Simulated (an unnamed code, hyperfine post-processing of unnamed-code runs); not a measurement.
# LiMnF4: isotropic lines and sites in a paramagnetic 7Li spectrum

Calculated values: DFT, r2SCAN, plane-wave PAW, default files (PAW set soft_2), collinear spin, scalar-relativistic (unnamed code), contact and point-dipole shifts scaled to 330 K with Θ = 0 K (a pure Curie law); spin-only moments, above the ordering temperature.

```cif
data_structure
_symmetry_space_group_name_H-M 'P 1'
_symmetry_Int_Tables_number 1
_cell_length_a 6.2749
_cell_length_b 6.2749
_cell_length_c 4.9276
_cell_angle_alpha 112.056
_cell_angle_beta 112.056
_cell_angle_gamma 52.013
_cell_volume 138.93
loop_
_atom_site_label
_atom_site_type_symbol
_atom_site_fract_x
_atom_site_fract_y
_atom_site_fract_z
_atom_site_occupancy
Mn1 Mn 0.99187 0.49782 0.99944 1
Mn2 Mn 0.49782 0.99187 0.49944 1
F3 F 0.50730 0.26961 0.79891 1
F4 F 0.96172 0.71503 0.79995 1
F5 F 0.26961 0.50730 0.29891 1
F6 F 0.71503 0.96172 0.29995 1
F7 F 0.02173 0.27874 0.19462 1
F8 F 0.48121 0.71988 0.19478 1
F9 F 0.27874 0.02173 0.69462 1
F10 F 0.71988 0.48121 0.69478 1
Li11 Li 0.66270 0.32778 0.24603 1
Li12 Li 0.32778 0.66270 0.74603 1
```

7Li MAS at 4.7 T (77.8 MHz), 62.5 kHz, 330 K; contact and dipolar shift alone, no orbital or quadrupolar part; lines under 1.5 % of the strongest are left out. NMR lines, with heights relative to the strongest:

```
position (ppm)  intensity
        -604.1         13
         199.4        100
        1003.0        9.0
        1806.6        2.7
```

Q: Find the isotropic shifts among the lines and assign them to the Li sites.

Sidebands are spaced by 804 ppm (the spinning rate over the resonance of 77.8 MHz). An isotropic line need not be the tallest: it is the area-weighted centre of its own family of sidebands, and the one that stays put when the rate is changed. Isotropic shifts: 199 ppm for atom 11 and the 1 atom equivalent to it (6 Mn through links of 122 to 125° (4) and 138° (2)), reduced anisotropy 992 ppm.

The run (unnamed code, SCF and fields at the nuclei, r2SCAN, spin-polarised, LiMnF4, 12 atoms, k-mesh 5×5×5, cutoff 500 eV) took 74 s on 4 threads of Arm Neoverse V1, shared host.

[Logs are printed without paths, hosts, clocks, repeated set-up lines and the standing remarks that a program may print on its own settings, such as how far it seeks lower states.]

[Hosts, paths, dates, database ids (printed as entryN), source tags and the programs' standing remarks are cut or masked in the printed files.]
